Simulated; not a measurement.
# KF (Fm-3m):Bi_F, thermodynamic levels from a 54-atom cell

Charge states of Bi_F in KF (Fm-3m), set against the band edges. Model: a cell of 54 host atoms with 1 F taken out and 1 Bi put in.

Calculated with an electronic-structure code; place-levels on PBEsol runs: charge-transition levels and formation energies with image-charge correction and potential alignment at the atomic sites; PAW set soft_1.

**1. The starting structure**

The cell holds 54 atoms: 27 K, 26 F and 1 Bi. Its edges and angles: a = 11.262 Å, b = 11.262 Å, c = 11.262 Å, α = 60.0°, β = 60.0°, γ = 60.0°. It derives from KF (space group Fm-3m). Nearest the centre at fractional (0.500, 0.500, 0.500): Bi28 at 0.00 Å, K29 at 2.65 Å, K35 at 2.65 Å, K51 at 2.65 Å, K47 at 2.65 Å, K45 at 2.65 Å, K33 at 2.65 Å, F12 at 3.75 Å.

Known beforehand: the electronic dielectric constant, 2.02, and the static one, 6.21, from a response run on this crystal (DFPT, PBEsol) at that run's own cell.

The cell's shortest repeat is 11.3 Å.

**2. What was run first**

A transition level is the Fermi level at which two charge states cost the same, so each charge needs its own total energy, at its own relaxed structure.

Random displacements of about 0.05 Å break the site symmetry at the start, so that the relaxation can reach a distorted minimum if there is one. Forces are taken at one point at (¼, ¼, ¼). The cell holds 2 electrons more than the neutral one, with a uniform background that keeps it neutral on the whole.

The sampling was tested on the host first: at the k-points planned (1x1x1 shifted 0.25 0.25 0.25) its energy lies 0.000 eV an atom from the dense-mesh value, under the bound of 0.02 eV set for this test; that bounds the host's error, not the defect's.

One state's input; the others differ in charge, spin, start and seed, and in occupations where the table says so.

The input, qm2.relax/input.yaml:

```yaml
crystal:
  lattice:
    - [0.0, 7.9632402, 7.9632402]
    - [7.9632402, 0.0, 7.9632402]
    - [7.9632402, 7.9632402, 0.0]
  atoms:
    - { symbol: K, position: [0.0, 0.0, 0.0] }
    - { symbol: F, position: [0.16666667, 0.16666667, 0.16666667] }
[... 7 atom lines left out ...]
    - { symbol: F, position: [0.16666667, 0.5, 0.5] }
[... 1 atom line left out ...]
    - { symbol: F, position: [0.16666667, 0.5, 0.83333333] }
[... 3 atom lines left out ...]
    - { symbol: F, position: [0.16666667, 0.83333333, 0.5] }
    - { symbol: K, position: [0.0, 0.66666667, 0.66666667] }
[... 4 atom lines left out ...]
    - { symbol: F, position: [0.5, 0.16666667, 0.5] }
[... 1 atom line left out ...]
    - { symbol: F, position: [0.5, 0.16666667, 0.83333333] }
[... 1 atom line left out ...]
    - { symbol: F, position: [0.5, 0.5, 0.16666667] }
[... 1 atom line left out ...]
    - { symbol: Bi, position: [0.5, 0.5, 0.5] }
    - { symbol: K, position: [0.33333333, 0.33333333, 0.66666667] }
    - { symbol: F, position: [0.5, 0.5, 0.83333333] }
[... 1 atom line left out ...]
    - { symbol: F, position: [0.5, 0.83333333, 0.16666667] }
    - { symbol: K, position: [0.33333333, 0.66666667, 0.33333333] }
    - { symbol: F, position: [0.5, 0.83333333, 0.5] }
    - { symbol: K, position: [0.33333333, 0.66666667, 0.66666667] }
[... 4 atom lines left out ...]
    - { symbol: F, position: [0.83333333, 0.16666667, 0.5] }
[... 3 atom lines left out ...]
    - { symbol: F, position: [0.83333333, 0.5, 0.16666667] }
    - { symbol: K, position: [0.66666667, 0.33333333, 0.33333333] }
    - { symbol: F, position: [0.83333333, 0.5, 0.5] }
    - { symbol: K, position: [0.66666667, 0.33333333, 0.66666667] }
[... 3 atom lines left out ...]
    - { symbol: K, position: [0.66666667, 0.66666667, 0.33333333] }
[... 2 atom lines left out ...]
    - { symbol: F, position: [0.83333333, 0.83333333, 0.83333333] }
  host:
    repeats: [3, 3, 3]
    atoms:
      - { symbol: K, position: [0.0, 0.0, 0.0] }
      - { symbol: F, position: [0.5, 0.5, 0.5] }
total_charge: -2
basis:
  ecutwfc: 420
  xc_grid: 2
hamiltonian:
  xc: pbesol
  pseudopotentials: { kind: paw, paw: { folder: soft_1 }, xc_functional: pbe }
kpoints:
  mp_grid: { grid: [1, 1, 1], shift: [0.25, 0.25, 0.25] }
scf:
  occupations: { method: fixed }
  max_iter: 100
output:
  forces: true
  charged_corrections:
    epsilon: 2.02
    static_epsilon: 6.21
    defect_position: [0.5, 0.5, 0.5]
relax:
  f_tol: 0.02
  max_steps: 80
  random_displacement: { amplitude: 0.05, seed: 1369 }
checkpoint:
  write: "../qm2.relax.run"
  compress: false
  write_wavefunctions: true
  write_every: 100000
```

The run is started by

```
$ dft run input.yaml --threads 4 --pin off --max-ram 7536MiB --backend cpu --events-out ev --progress --plain --runs-dir out
```

Defect states can disperse in a cell of this size, so the energy is taken again at a 2×2×2 shifted mesh, on the relaxed structure.

The run of this state that the levels use, under PBEsol:

The input, qm2.point/input.yaml:

```yaml
crystal:
  checkpoint: "../qm2.relax.run"
  host: checkpoint
total_charge: -2
basis:
  ecutwfc: 420
  xc_grid: 2
hamiltonian:
  xc: pbesol
  pseudopotentials: { kind: paw, paw: { folder: soft_1 }, xc_functional: pbe }
kpoints:
  mp_grid: { grid: [2, 2, 2], shift: [0.5, 0.5, 0.5] }
scf:
  occupations: { method: fermi_dirac, width: 0.01 }
  max_iter: 100
output:
  forces: true
  eigenvalues: true
  charged_corrections:
    epsilon: 2.02
    static_epsilon: 6.21
    defect_position: [0.5, 0.5, 0.5]
  eigenstates: { localisation: true }
  populations: true
checkpoint:
  read: "../qm2.relax.run"
  write: "../qm2.point.run"
  compress: false
  write_wavefunctions: false
  write_every: 100000
```

Relaxations under PBEsol at one point at (¼, ¼, ¼); times on 4 threads of Intel Xeon Platinum 8488C (Sapphire Rapids), shared host:

| charge | moment (μB) | occupations | outcome | steps | largest displacement against the far atoms (Å) | time |
| --- | --- | --- | --- | --- | --- | --- |
| −2 | 0 | fixed | converged | 6 | 0.37 | 41 s |
| −1 | 1 | fixed | converged | 7 | 0.39 | 2.6 min |
| 0 | 0 | fixed | not converged | - | - | 53 s |
| 0 | 0 | fermi-dirac | converged | 5 | 0.40 | 2.3 min |
| 0 | 2 | fixed | converged | 8 | 0.40 | 2.9 min |

Single points under PBEsol at a 2×2×2 shifted mesh; times on 4 threads of Intel Xeon Platinum 8488C (Sapphire Rapids), shared host:

| charge | moment (μB) | occupations | outcome | time |
| --- | --- | --- | --- | --- |
| −2 | 0 | fermi-dirac | converged | 50 s |
| −1 | 1 | fermi-dirac | converged | 2.1 min |
| 0 | 0 | fermi-dirac | converged | 2.1 min |
| 0 | 2 | fermi-dirac | converged | 2.4 min |

Distances (Å) from Bi28 to the nearest atoms after relaxation with PBEsol:

| charge | moment (μB) | 1. | 2. | 3. | 4. | 5. | 6. |
| --- | --- | --- | --- | --- | --- | --- | --- |
| −2 | 0 | K 3.00 | K 3.01 | K 3.01 | K 3.01 | K 3.01 | K 3.02 |
| −1 | 1 | K 3.01 | K 3.02 | K 3.03 | K 3.03 | K 3.04 | K 3.04 |
| 0 | 0 | K 3.05 | K 3.05 | K 3.05 | K 3.05 | K 3.05 | K 3.05 |
| 0 | 2 | K 3.06 | K 3.06 | K 3.06 | K 3.06 | K 3.06 | K 3.06 |

**3. place-levels, PBEsol**

A charged cell interacts with its images and the background, and its potential has another zero than the host's. place-levels removes the first by a point-charge model, screened by the static dielectric constant since the ions have relaxed around the charge, and the second by comparing potentials at atoms far from the defect.

The host is a run of the defect-free crystal in the same cutoffs, grids and k-points, so that basis and sampling errors cancel in part in the differences. Its band edges come from a run of the primitive cell that searches the zone for them. Chemical potentials are energies per atom of F (F2 molecule) and Bi (A7 rhombohedral), run with the same functional and cutoff.

The input, levels.point.yaml:

```yaml
host:
  run: host.point.run
  levels_from: { run: edges.point.run }
states: [qm2.point.run, qm1_M1.point.run, q0.point.run, q0_M2.point.run]
geometry_from:
  qm2.point.run: qm2.relax.run
  qm1_M1.point.run: qm1_M1.relax.run
  q0.point.run: q0.relax_smeared.run
  q0_M2.point.run: q0_M2.relax.run
chemical_potentials:
  F:
    energy: -797.650638
    dataset: "<sha256 of the dataset>"
  Bi:
    energy: -12244.467737
    dataset: "<sha256 of the dataset>"
epsilon: 2.02
static_epsilon: 6.21
vertical:
  - { from: qm2.point.run, to: qm2.point_neutral.run }
  - { from: qm1_M1.point.run, to: qm1_M1.point_neutral.run }
```

The run is started by

```
$ dft place-levels levels.point.yaml -- --threads 4 --pin off --max-ram 7536MiB
```

Numbers of over 12 decimals in the logs are rounded to 6 here.

Log:

```text
[... repeated set-up lines and file paths are left out, and long positions are rounded to six places ...]
(0/-1) 4.698 eV above the valence edge, 1.447 eV under the conduction edge
(-1/-2) 5.905 eV above the valence edge, 0.241 eV under the conduction edge
formation energy of charge 0: +9.525 eV with the Fermi level at the valence edge
formation energy of charge -1: +14.223 eV with the Fermi level at the valence edge
formation energy of charge -2: +20.128 eV with the Fermi level at the valence edge
vertical -2 to 0: no energy, since no alignment is typed
  the change from vertical[0].from (qm2.point.run) to vertical[0].to (qm2.point_neutral.run): by its potential at epsilon 2.02 it stands at 0.502 0.500 0.497, with an rms radius of about 2.4 Å (1.4 1.4 1.4 Å across the planes of the cell's vectors); [...]
vertical -1 to 0: no energy, since no alignment is typed
  the change from vertical[1].from (qm1_M1.point.run) to vertical[1].to (qm1_M1.point_neutral.run): by its potential at epsilon 2.02 it stands at 0.501 0.499 0.500, with an rms radius of about 2.2 Å (1.3 0.9 1.4 Å across the planes of the cell's vectors); [...]
  edges by pbesol of host.levels_from (edges.point.run), its mesh sampled to repeats of 33.79 Å (the valence edge +0.026 eV and the conduction edge -0.203 eV from those of the host's own run), gap 6.145 eV; the host is sampled to repeats of 22.52 Å
  the defect's cells are sampled to repeats of 22.52 Å, like sampling
  charge 0: +0.000 eV for its dipole among its images, +0.000 omitted
  charge -1: -74047.0916 eV with its correction of -0.080 eV, at epsilon 6.21, aligned at sites: +0.4139 eV, mean over 21 atomic sites at or beyond 5.63 Å from the defect at [0.5000, 0.5000, 0.5000], with +0.000000 for the charge's moments and without [...]
  charge -2: -74039.7038 eV with its correction of +0.456 eV, at epsilon 6.21, aligned at sites: +0.4396 eV, mean over 21 atomic sites at or beyond 5.63 Å from the defect at [0.5000, 0.5000, 0.5000], with -0.000000 for the charge's moments and without [...]
  charge 0: states[2] (q0.point.run) stands 0.507 eV higher, with a moment of 0.00 μB against 2.00
  states[2] (q0.point.run): levels filled in part (TS 0.035 eV): its energy is of no whole electron's
  of states[3] (q0_M2.point.run): its alignment with the host at atomic sites is doubtful: the cell is too small to show whether the defect's potential has decayed: take a larger one; stability_check_not_made
  of states[1] (qm1_M1.point.run): its alignment with the host at atomic sites is doubtful: the cell is too small to show whether the defect's potential has decayed: take a larger one
  of states[0] (qm2.point.run): it parts from the run that its charge is read beside by 2 carriers, of which the mean alone is read, by its potential at epsilon 2.02, taken for that of held ions (one typed too small widens it): that is narrow, but one of them [...]
  of states[2] (q0.point.run): its alignment with the host at atomic sites is doubtful: the cell is too small to show whether the defect's potential has decayed: take a larger one
  of vertical[0].from (qm2.point.run): it parts from the run that its charge is read beside by 2 carriers, of which the mean alone is read, by its potential at epsilon 2.02, taken for that of held ions (one typed too small widens it): that is narrow, but one [...]
  vertical[0].to (qm2.point_neutral.run): levels filled in part (TS 0.035 eV): its energy is of no whole electron's
  vertical[1].to (qm1_M1.point_neutral.run): levels filled in part (TS 0.035 eV): its energy is of no whole electron's
```

Wall time 0.52 s (4 threads of Intel Xeon Platinum 8488C (Sapphire Rapids), shared host).

Levels between the charges placed, in eV above the valence top:

|  | gap (eV) | (0/−1) | (−1/−2) |
| --- | --- | --- | --- |
| PBEsol | 6.15 | 4.70 | 5.90 |

Corrections by state:

| charge | moment (μB) | image terms and alignment (eV) | band filling (eV) | ε used | over the lowest of its charge, as the program ranks them, band filling apart (eV) |
| --- | --- | --- | --- | --- | --- |
| 0 | 2.0 | 0.000 | - | - | 0.000 |
| −1 | 1.0 | -0.080 | - | 6.21 | 0.000 |
| −2 | 0.0 | 0.456 | - | 6.21 | 0.000 |
| 0 | 0.0 | 0.000 | - | - | 0.507 |

The charged structures listed were also run neutral, and place-levels reads from each pair, by the potential or the spins, how wide the charge is by which they differ; that can be the carrier of either run.

| charge | rms radius (Å) | spread where it is widest against the cell (Å) | wide from (Å) | reading |
| --- | --- | --- | --- | --- |
| −1 | 2.2 | 1.42 | 1.59 | narrow |
| −2 | 2.4 | 1.38 | 1.59 | narrow |

The neutral runs of these pairs need not share the spin of the lowest neutral state, and very wide values only mean spread over the cell.

From the program's caveats on the states, each cut to its opening words:

- charge 0 (2 μB), −1 (1 μB), −2, 0: its alignment with the host at atomic sites is doubtful: the cell is too small to show whether the defect's potential has decayed: take a larger one
- charge 0 (2 μB): flagged: stability check not made
- charge −2: it parts from the run that its charge is read beside by 2 carriers, of which the mean alone is read, by its potential at epsilon 2.02, taken for that of held [...]

The host's formation energy from the elements is -2.715 eV per atom; it sets how far the chemical potentials can move.

Limit set by the element alone; other compounds of these elements are not counted. Chemical potentials from the elements' reference states: F 0.00 eV, K -5.43 eV, Bi 0.00 eV. Formation energy by charge state (F-rich; gap 6.15 eV):

| charge | at valence top (eV) | at conduction bottom (eV) | correction included (eV) |
| --- | --- | --- | --- |
| 0 | 9.53 | 9.53 | 0.00 |
| −1 | 14.22 | 8.08 | -0.08 |
| −2 | 20.13 | 7.84 | 0.46 |

```tsv
Fermi level (eV)	lowest formation energy (eV)
0.00	9.53
0.56	9.53
1.12	9.53
1.67	9.53
2.23	9.53
2.79	9.53
3.35	9.53
3.91	9.53
4.47	9.53
5.03	9.19
5.59	8.64
6.15	7.84
```

Limit set by the element alone; other compounds of these elements are not counted. Chemical potentials from the elements' reference states: K 0.00 eV, F -5.43 eV, Bi 0.00 eV. Formation energy by charge state (K-rich; gap 6.15 eV):

| charge | at valence top (eV) | at conduction bottom (eV) | correction included (eV) |
| --- | --- | --- | --- |
| 0 | 4.10 | 4.10 | 0.00 |
| −1 | 8.79 | 2.65 | -0.08 |
| −2 | 14.70 | 2.41 | 0.46 |

| Fermi level (eV) | lowest formation energy (eV) |
| --- | --- |
| 0.00 | 4.10 |
| 0.56 | 4.10 |
| 1.12 | 4.10 |
| 1.67 | 4.10 |
| 2.23 | 4.10 |
| 2.79 | 4.10 |
| 3.35 | 4.10 |
| 3.91 | 4.10 |
| 4.47 | 4.10 |
| 5.03 | 3.77 |
| 5.59 | 3.21 |
| 6.15 | 2.41 |

**4. Another choice**

A choice is tested by changing it alone.

levels.try1.yaml is levels.point.yaml with these lines changed:

```diff
-epsilon: 2.02
-static_epsilon: 6.21
+epsilon: 2.69
+static_epsilon: 8.26
```

The run is started by

```
$ dft place-levels levels.try1.yaml -- --threads 4 --pin off --max-ram 7536MiB
```

Log:

```text
(0/-1) 4.643 eV above the valence edge, 1.503 eV under the conduction edge
(-1/-2) 5.739 eV above the valence edge, 0.407 eV under the conduction edge
formation energy of charge 0: +9.525 eV with the Fermi level at the valence edge
formation energy of charge -1: +14.168 eV with the Fermi level at the valence edge
formation energy of charge -2: +19.906 eV with the Fermi level at the valence edge
vertical -2 to 0: no energy, since no alignment is typed
vertical -1 to 0: no energy, since no alignment is typed
[...]
[... the lines on each state left out ...]
```

Wall time 0.52 s (4 threads of Intel Xeon Platinum 8488C (Sapphire Rapids), shared host).

The change: dielectric constants a third too high.

Levels in eV above the valence top; the changed ones are not the defect's:

|  | gap (eV) | (0/−1) | (−1/−2) |
| --- | --- | --- | --- |
| changed | 6.15 | 4.64 | 5.74 |
| as set up | 6.15 | 4.70 | 5.90 |

The largest shift is 0.17 eV.

**5. Outcome**

```json
{
  "gap of the host": "6.15 eV (PBEsol)",
  "level (0/minus 1)": "4.70 eV above the valence top",
  "level (minus 1/minus 2)": "5.90 eV above the valence top",
  "lowest of the charges placed, just above the valence top (0.02 eV)": "0",
  "lowest of the charges placed, just below the conduction bottom (0.02 eV)": "−2",
  "lowest formation energy at mid-gap of the charges run, F-rich": "9.53 eV",
  "lowest formation energy at mid-gap of the charges run, K-rich": "4.10 eV"
}
```

**Reading.** Of the charges placed (−2, −1 and 0), the lowest changes at 4.70 eV (0/−1) and 5.90 eV (−1/−2) above the valence top, in a gap of 6.15 eV. (−1/−2) lies nearer to a band edge than the share of the finite-size correction in it (0.54 eV), and that correction holds for a localised charge alone. Charges above 0 and below −2 were not placed, so these runs say nothing of levels that involve them. States placed: 0 at 2 μB and 0 μB; −1 at 1 μB; −2 at 0 μB. Other spin states or structures, where not listed, weren't placed. Bi is taken at its element; compounds, which aren't counted here, bound the chemical potentials and would shift these formation energies. The program doubts the alignment of potentials for at least one state, a sign that the cell is small. Limits: PBEsol makes the gap too small and tends to spread out bound carriers; where a gas molecule sets a chemical potential or the host's formation energy, its binding is uncorrected; spin–orbit coupling, which can matter with heavy atoms, is left out.

[Logs are printed without paths, hosts, clocks, repeated set-up lines and the standing remarks that a program may print on its own settings, such as how far it seeks lower states.]

[Hosts, paths, dates, database ids (printed as entryN), source tags and the programs' standing remarks are cut or masked in the printed files.]

[Where a table of states has a column of steps, it counts the stored structures, which are thinned; the runs took as many ionic steps or more.]

[A defect's name tells the site on which it was built; relaxed atoms can leave that site.]

[For some hosts the program warned that the k-mesh of the response run may be too coarse for force constants and the static dielectric constant; such warnings are not shown here.]
